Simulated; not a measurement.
## NMR shift of metallic BW2 from a Zeeman field

Aim: the contact shift that conduction electrons give to the nuclei of BW2, and how far it is converged.

Method: DFT, PBE, plane-wave PAW, default files (PAW set soft_2), collinear spin, scalar-relativistic.

### 1. The structure

Symmetry: I4/mcm, No. 140, tetragonal system. Conventional cell: a = 5.568 Å, b = 5.568 Å, c = 4.744 Å, α = 90.00°, β = 90.00°, γ = 90.00°. Nearest to W lie 4 B at 2.38 Å and 3 W at 2.66 to 2.69 Å. B has 2 B at 2.37 Å and 8 W at 2.38 Å nearest. Farther neighbours are not listed.

The cell is an entry of the Crystallography Open Database; it need not be the form that is stable at ambient conditions.

### 2. Applying a field to the spins

A field acting on the spins alone polarises the electrons at the Fermi level, and through exchange the cores. The spin density that this leaves at a nucleus gives the contact field (2μ₀/3) μB ρ_s, and its ratio to B is the isotropic contact shift K; the spin-dipolar anisotropy is not included. The field, 400 T, is far above laboratory fields so that the moment stands clear of numerical noise; it splits the spins by 46 meV, against a smearing of 70 meV. The net moment comes from states near the Fermi level, so the mesh must be dense.

input.yaml reads:

```yaml
crystal:
  lattice:
    - [-2.784, 2.784, 2.372]
    - [2.784, -2.784, 2.372]
    - [2.784, 2.784, -2.372]
  atoms:
    - { symbol: W, position: [0.8308, 0.6692, 0.5] }
    - { symbol: W, position: [0.3308, 0.8308, 0.1616] }
    - { symbol: W, position: [0.1692, 0.3308, 0.5] }
    - { symbol: W, position: [0.6692, 0.1692, 0.8384] }
    - { symbol: B, position: [0.75, 0.75, 0.0] }
    - { symbol: B, position: [0.25, 0.25, 0.0] }
kpoints:
  mp_grid: { grid: [10, 10, 10] }
scf:
  lower_state_search: "off"
  occupations: { method: fermi_dirac, width: 0.07 }
  convergence: { dr2_threshold: 1.0e-10 }
hamiltonian:
  xc: pbe
output:
  efg: { contact_densities: true, quadrupole_moments_barn: { B: 0.04059 } }
  forces: false
  dos: { de: 0.02 }
  write_density: true
  write_potential: true
  elf: true
  volumetric_format: npy
magnetization:
  spin_polarized: true
  magnetic_field: 400
```

Launch:

```sh
dft run input.yaml --threads 4 --pin off --max-ram 8192MiB --backend cpu --events-out ev --progress --plain --runs-dir out
```

Numbers of over 12 decimals in the logs are rounded to 6 here.

Output:

```text
[a pick of lines, long numbers rounded; other set-up, energy and force rows are left out]
Functional definition: PBE
Basis set: ecut = 420 eV, 1463 PW (Γ)
Symmetry: 16 space group operations
k-points: 102 of 1000
SCF iter   1: F=—  HF=-41854.886168 eV  |F-HF|=—  |Δ(HF+E_count)|=         —  Δρ=4.16e-2 (↑4.11e-2 ↓4.16e-2)  dr2=7.70e0  dr2_m=2.76e-4  M=0.076 μB ∫|m|=0.076 μB  β_m=1.00  ethr=3.10e-3  ⟨swp⟩=5.2  Hψ=36737  notcnv=0  defer=368
preconditioner: auto → Kerker (q_TF=auto, 2.652 Å⁻¹)  [metal: Δε(μ)=0.004 eV  Ē_g=8.692 eV  σ=0.070 eV  W_gap=0.01  n_scr=18 (ndim 8)  ℏωp=23.7 eV  f_vac=0.000  D(μ)=3.28/eV (n_scr^D=18)]
SCF iter   2: F=—  HF=-41853.590903 eV  |F-HF|=—  |Δ(HF+E_count)|=    1.30e0  Δρ=2.80e-2 (↑2.77e-2 ↓2.80e-2)  dr2=3.20e0  dr2_m=3.86e-5  M=0.099 μB ∫|m|=0.099 μB  β_m=1.00  ethr=3.10e-3  ⟨swp⟩=2.0  Hψ=12721  notcnv=0  defer=767
SCF iter   3: F=—  HF=-41849.583851 eV  |F-HF|=—  |Δ(HF+E_count)|=    4.01e0  Δρ=3.64e-2 (↑3.62e-2 ↓3.64e-2)  dr2=6.58e-2  dr2_m=8.65e-1  M=4.352 μB ∫|m|=4.352 μB  ethr=3.10e-3  ⟨swp⟩=2.9  Hψ=14145  notcnv=0  defer=763
SCF iter   4: F=—  HF=-41852.243759 eV  |F-HF|=—  |Δ(HF+E_count)|=         —  Δρ=2.80e-2 (↑2.80e-2 ↓2.62e-2)  dr2=6.23e-2  dr2_m=4.66e-1  M=1.147 μB ∫|m|=1.215 μB  β_m=0.30  ethr=1.06e-4  ⟨swp⟩=2.3  Hψ=18351  notcnv=0  defer=924
SCF iter   5: F=—  HF=-41852.430163 eV  |F-HF|=—  |Δ(HF+E_count)|=   1.86e-1  Δρ=2.16e-2 (↑2.16e-2 ↓2.01e-2)  dr2=3.82e-2  dr2_m=2.76e-1  M=0.935 μB ∫|m|=0.998 μB  β_m=0.30  ethr=1.00e-4  ⟨swp⟩=1.0  Hψ=8256  notcnv=0  defer=924
SCF iter   6: F=—  HF=-41852.543447 eV  |F-HF|=—  |Δ(HF+E_count)|=   1.13e-1  Δρ=1.56e-2 (↑1.56e-2 ↓1.55e-2)  dr2=4.27e-4  dr2_m=1.63e-1  M=0.763 μB ∫|m|=0.824 μB  β_m=0.30  ethr=6.16e-5  ⟨swp⟩=2.0  Hψ=14304  notcnv=0  defer=924
SCF iter   7: F=—  HF=-41852.609182 eV  |F-HF|=—  |Δ(HF+E_count)|=   6.57e-2  Δρ=1.21e-2 (↑1.21e-2 ↓1.21e-2)  dr2=1.83e-4  dr2_m=9.85e-2  M=0.629 μB ∫|m|=0.685 μB  β_m=0.30  ethr=6.89e-7  ⟨swp⟩=2.0  Hψ=14694  notcnv=0  defer=924
SCF iter   8: F=—  HF=-41852.649302 eV  |F-HF|=—  |Δ(HF+E_count)|=   4.01e-2  Δρ=9.42e-3 (↑9.41e-3 ↓9.42e-3)  dr2=4.60e-5  dr2_m=5.97e-2  M=0.525 μB ∫|m|=0.575 μB  β_m=0.30  ethr=2.95e-7  ⟨swp⟩=2.0  Hψ=14758  notcnv=0  defer=924
SCF iter   9: F=—  HF=-41852.673933 eV  |F-HF|=—  |Δ(HF+E_count)|=   2.46e-2  Δρ=7.36e-3 (↑7.35e-3 ↓7.36e-3)  dr2=4.93e-5  dr2_m=3.65e-2  M=0.443 μB ∫|m|=0.487 μB  β_m=0.61  ethr=7.41e-8  ⟨swp⟩=2.8  Hψ=15801  notcnv=0  defer=924
SCF iter  10: F=—  HF=-41852.714459 eV  |F-HF|=—  |Δ(HF+E_count)|=   4.05e-2  Δρ=8.75e-4 (↑8.53e-4 ↓8.75e-4)  dr2=4.38e-6  dr2_m=5.02e-4  M=0.157 μB ∫|m|=0.170 μB  β_m=0.82  ethr=7.41e-8  ⟨swp⟩=3.2  Hψ=20348  notcnv=0  defer=924
SCF iter  11: F=—  HF=-41852.715317 eV  |F-HF|=—  |Δ(HF+E_count)|=   8.58e-4  Δρ=2.41e-4 (↑2.37e-4 ↓2.41e-4)  dr2=2.59e-7  dr2_m=3.84e-5  M=0.122 μB ∫|m|=0.126 μB  β_m=0.91  ethr=7.07e-9  ⟨swp⟩=3.3  Hψ=19294  notcnv=0  defer=924
SCF iter  12: F=—  HF=-41852.715013 eV  |F-HF|=—  |Δ(HF+E_count)|=         —  Δρ=7.00e-4 (↑7.00e-4 ↓6.99e-4)  dr2=4.75e-8  dr2_m=3.30e-4  M=0.080 μB ∫|m|=0.080 μB  β_m=0.91  ethr=4.18e-10  ⟨swp⟩=6.3  Hψ=40920  notcnv=0  defer=512
SCF iter  13: F=—  HF=-41852.715335 eV  |F-HF|=—  |Δ(HF+E_count)|=   3.22e-4  Δρ=2.64e-4 (↑2.63e-4 ↓2.64e-4)  dr2=3.59e-9  dr2_m=4.67e-5  M=0.100 μB ∫|m|=0.100 μB  β_m=0.96  ethr=7.66e-11  ⟨swp⟩=4.1  Hψ=25382  notcnv=0  defer=512
SCF iter  14: F=—  HF=-41852.715400 eV  |F-HF|=—  |Δ(HF+E_count)|=   6.50e-5  Δρ=3.12e-5 (↑3.05e-5 ↓3.12e-5)  dr2=2.48e-9  dr2_m=6.40e-7  M=0.112 μB ∫|m|=0.112 μB  β_m=0.98  ethr=5.78e-12  ⟨swp⟩=5.1  Hψ=27165  notcnv=0  defer=512
SCF iter  15: F=—  HF=-41852.715401 eV  |F-HF|=—  |Δ(HF+E_count)|=   1.41e-6  Δρ=1.62e-6 (↑1.48e-6 ↓1.62e-6)  dr2=1.68e-10  dr2_m=1.60e-9  M=0.114 μB ∫|m|=0.114 μB  β_m=0.99  ethr=4.01e-12  ⟨swp⟩=4.0  Hψ=23555  notcnv=0  defer=512
SCF iter  16: F=-41852.715401 eV  HF=-41852.715401 eV  |F-HF|=1.46e-11  |Δ(HF+E_count)|=   3.06e-9  Δρ=1.63e-7 (↑1.51e-7 ↓1.63e-7)  dr2=1.23e-11  dr2_m=1.43e-11  M=0.114 μB ∫|m|=0.114 μB  β_m=0.99  ethr=1.00e-12  ⟨swp⟩=9.3  Hψ=31372  notcnv=0
SCF iter  17: F=-41852.715401 eV  HF=-41852.715401 eV  |F-HF|=1.46e-11  |Δ(HF+E_count)|=  1.46e-11  Δρ=3.63e-8 (↑3.63e-8 ↓3.25e-8)  dr2=8.58e-13  dr2_m=7.16e-13  M=0.114 μB ∫|m|=0.114 μB  ethr=1.00e-12  ⟨swp⟩=1.0  Hψ=18543  notcnv=0
SCF converged after 17 iterations
Magnetization: 0.1136 μB (31.0568 up, 30.9432 down)
Absolute magnetization: 0.1140 μB (∫|ρ↑−ρ↓|, with the PAW one-centre terms)
Per-site moments (μB) at R_I (Å): [(0.017419, 0.983684), (0.017419, 0.983684), (0.017419, 0.983684), (0.017419, 0.983684), (0.00146823, 0.97845), (0.00146823, 0.97845)]
Free energy (F): -41852.715401 eV
Fermi energy:    21.764376 eV
--- PAW observables at the nuclei: V_zz in 10²¹ V/m², potentials from the cell's mean, atoms counted from 1 ---
  atom   1  W  V_zz =   +14.279595   η = 0.9192   by run symmetry: allowed
            electrostatic potential = -14819.887519 V   contact ρ = 8822048.948767 e/Å³   contact ρ_s (e/Å³): all electrons -0.023472, valence -0.029483
  atom   2  W  V_zz =   +14.279595   η = 0.9192   by run symmetry: allowed
            electrostatic potential = -14819.887519 V   contact ρ = 8822048.948767 e/Å³   contact ρ_s (e/Å³): all electrons -0.023472, valence -0.029483
  atom   3  W  V_zz =   +14.279595   η = 0.9192   by run symmetry: allowed
            electrostatic potential = -14819.887519 V   contact ρ = 8822048.948767 e/Å³   contact ρ_s (e/Å³): all electrons -0.023472, valence -0.029483
  atom   4  W  V_zz =   +14.279595   η = 0.9192   by run symmetry: allowed
            electrostatic potential = -14819.887519 V   contact ρ = 8822048.948767 e/Å³   contact ρ_s (e/Å³): all electrons -0.023472, valence -0.029483
  atom   5  B  V_zz =    +1.115627   η = 0.0000   by run symmetry: allowed   C_q = +1.0949 MHz
            electrostatic potential = -342.308326 V   contact ρ = 486.576656 e/Å³   contact ρ_s (e/Å³): all electrons -0.006956, valence -0.006512
  atom   6  B  V_zz =    +1.115627   η = 0.0000   by run symmetry: allowed   C_q = +1.0949 MHz
            electrostatic potential = -342.308326 V   contact ρ = 486.576656 e/Å³   contact ρ_s (e/Å³): all electrons -0.006956, valence -0.006512
--- Band table (eV; the first three rows and the last of 204) ---
  k-point 0 ↑: bands = ["-52.3797", "-52.2945", "-52.2210", "-52.2210", "-16.9910", "-16.9530", "-16.9530", "-16.8748", "-16.8748", "-16.7483", "-16.7131", "-16.4399", "-16.3807", "-16.0726", "-16.0510", "-16.0510", "9.4406", "13.4206", "15.7427", "16.9918", "16.9918", "17.1365", "17.4046", "18.2091", "18.2091", "18.4600", "18.4600", "18.9698", "20.2548", "20.6567", "21.7249", "22.4857", "22.4857", "23.1672", "24.1437", "24.1437", "25.1378", "27.4080", "27.4080", "27.5647", "27.5692", "27.6980", "27.6980", "28.0569", "29.0781"]
  k-point 1 ↑: bands = ["-52.3766", "-52.2949", "-52.2236", "-52.2210", "-16.9952", "-16.9653", "-16.9531", "-16.8760", "-16.8757", "-16.7306", "-16.6849", "-16.4546", "-16.3644", "-16.0770", "-16.0758", "-16.0526", "9.5622", "13.4963", "15.4953", "16.5947", "17.3109", "17.4514", "17.4892", "17.8749", "18.2006", "18.3318", "18.4974", "18.9677", "20.3256", "20.6642", "21.7143", "22.1446", "22.2980", "23.5017", "24.1567", "24.4382", "25.2118", "27.0664", "27.2031", "27.2237", "27.2709", "27.7346", "27.8499", "28.4208", "29.1687"]
  k-point 2 ↑: bands = ["-52.3682", "-52.2960", "-52.2311", "-52.2211", "-16.9951", "-16.9919", "-16.9535", "-16.8742", "-16.8699", "-16.6919", "-16.6299", "-16.4936", "-16.3225", "-16.1445", "-16.0858", "-16.0577", "9.9097", "13.7156", "15.0687", "16.1586", "17.1069", "17.5881", "17.7037", "17.9618", "18.0397", "18.2560", "18.5983", "18.7504", "20.5142", "20.8336", "21.6624", "21.7031", "21.8208", "23.9466", "24.2512", "25.0578", "25.3909", "26.0817", "26.7789", "26.8294", "27.0041", "27.5535", "28.1832", "29.0737", "29.1241"]
  k-point 101 ↓: bands = ["-52.2391", "-52.2391", "-52.2155", "-52.1958", "-17.2025", "-16.9832", "-16.9351", "-16.7046", "-16.6676", "-16.6676", "-16.3594", "-16.3496", "-16.1532", "-16.1532", "-16.1017", "-16.1017", "12.7813", "13.8845", "14.6605", "14.6605", "16.3462", "16.6564", "16.6564", "17.9195", "18.3306", "19.2423", "19.8523", "19.8963", "19.8963", "19.9019", "20.7453", "21.8397", "21.8397", "21.9966", "23.2677", "24.3658", "24.3658", "25.3421", "25.4354", "25.4354", "26.2625", "28.0537", "28.7104", "30.6271", "30.6271"]
```

Wall time 24 s (4 threads of Arm Neoverse V1, shared host); peak memory 0.78 GiB.

The moment is 0.114 μB a cell, a spin susceptibility of 26.4 × 10⁻⁶ emu per mole of atoms. With 7.769 T for 1 e/Å³:

```
site  nucleus  contact shift (ppm)  from valence states  rest (mostly cores)
   W     183W                 -456                 -573                  117
   B      11B                 -135                 -126                 -8.6
```

The split depends on the files: semicore shells that they treat as valence count in the first part.

### 3. Is the response linear?

The shift is a ratio that holds only while the moment grows in step with the field, so the field is doubled.

Changes to input.yaml since step 2:

```diff
@@ -23,9 +23,4 @@
   forces: false
-  dos: { de: 0.02 }
-  write_density: true
-  write_potential: true
-  elf: true
-  volumetric_format: npy
 magnetization:
   spin_polarized: true
-  magnetic_field: 400
+  magnetic_field: 800
```

Output:

```text
[a pick of lines, long numbers rounded; other set-up, energy and force rows are left out]
[...]
Basis set: ecut = 420 eV, 1463 PW (Γ)
Symmetry: 16 space group operations
k-points: 102 of 1000
[...]
SCF converged after 15 iterations
Magnetization: 0.2257 μB (31.1128 up, 30.8872 down)
Absolute magnetization: 0.2265 μB (∫|ρ↑−ρ↓|, with the PAW one-centre terms)
Per-site moments (μB) at R_I (Å): [(0.034580, 0.983684), (0.034580, 0.983684), (0.034580, 0.983684), (0.034580, 0.983684), (0.00293663, 0.97845), (0.00293663, 0.97845)]
Free energy (F): -41852.719334 eV
Fermi energy:    21.763563 eV
[...]
atom   1  W  V_zz =   +14.242815   η = 0.9210   by run symmetry: allowed
[...]
atom   2  W  V_zz =   +14.242815   η = 0.9210   by run symmetry: allowed
[...]
atom   3  W  V_zz =   +14.242815   η = 0.9210   by run symmetry: allowed
[...]
atom   4  W  V_zz =   +14.242815   η = 0.9210   by run symmetry: allowed
[...]
atom   5  B  V_zz =    +1.115553   η = 0.0000   by run symmetry: allowed   C_q = +1.0949 MHz
[...]
atom   6  B  V_zz =    +1.115553   η = 0.0000   by run symmetry: allowed   C_q = +1.0949 MHz
[...]
```

Elapsed: 18 s, on 4 threads; peak memory 0.76 GiB.

The moment goes from 0.114 to 0.226 μB, a factor of 1.99, and the shift of W from -456 to -441 ppm. The response is linear on all sites, to 3 % of the larger of shift and valence part or 3 ppm; the largest move is +15 ppm, on W.

### 4. How settled the numbers are

Each row names what differs in the settings from the first run, the PAW files staying the same unless named (PBE, default files (PAW set soft_2), mesh 10×10×10, fermi dirac smearing of 0.07 eV, cutoff 420 eV, 400 T). Shifts in ppm; times on 4 threads of Arm Neoverse V1, shared host.

| run | time | χ_s (10⁻⁶ emu/mol) | W | B |
| --- | --- | --- | --- | --- |
| first run | 24 s | 26.4 | -456 | -135 |
| r2SCAN, cutoff 500 eV | 47 s | 30.0 | -200 | -233 |
| fermi dirac 0.1 eV | 21 s | 25.5 | -340 | -131 |
| mesh 5×5×5 | 4.7 s | 23.2 | -903 | -149 |

### 5. Results

| Property | Result |
| --- | --- |
| 183W contact shift | -456 ppm |
| 11B contact shift | -135 ppm |
| spin susceptibility | 26.4 × 10⁻⁶ emu per mole of atoms |

In words: The spin part of the Knight shift is -456 ppm on W and -135 ppm on B in the first run. For its size, with shifts under 60 ppm counted as 60, W moves most with the settings. Widening the smearing to 0.1 eV changes the shift of W by +116 ppm. No row of the table has a finer mesh on this cell, so the value may still hold a sampling error; the coarser mesh 5×5×5 differs by -447 ppm on W. Another functional changes the shift of W by +256 ppm (r2SCAN, with its higher cutoff). Over the rows of this table on the first cell the shift spans -903 to -200 ppm on W and -233 to -131 ppm on B. 1 further run of this session (failed, refused or on trial settings) is not shown. The orbital shift is left out; on d- and f-block metals such as W it can be large. Spin-orbit coupling is missing.

[Logs are printed without paths, hosts, clocks, repeated set-up lines and the standing remarks that a program may print on its own settings, such as how far it seeks lower states.]

[Hosts, paths, dates, database ids (printed as entryN), source tags and the programs' standing remarks are cut or masked in the printed files.]
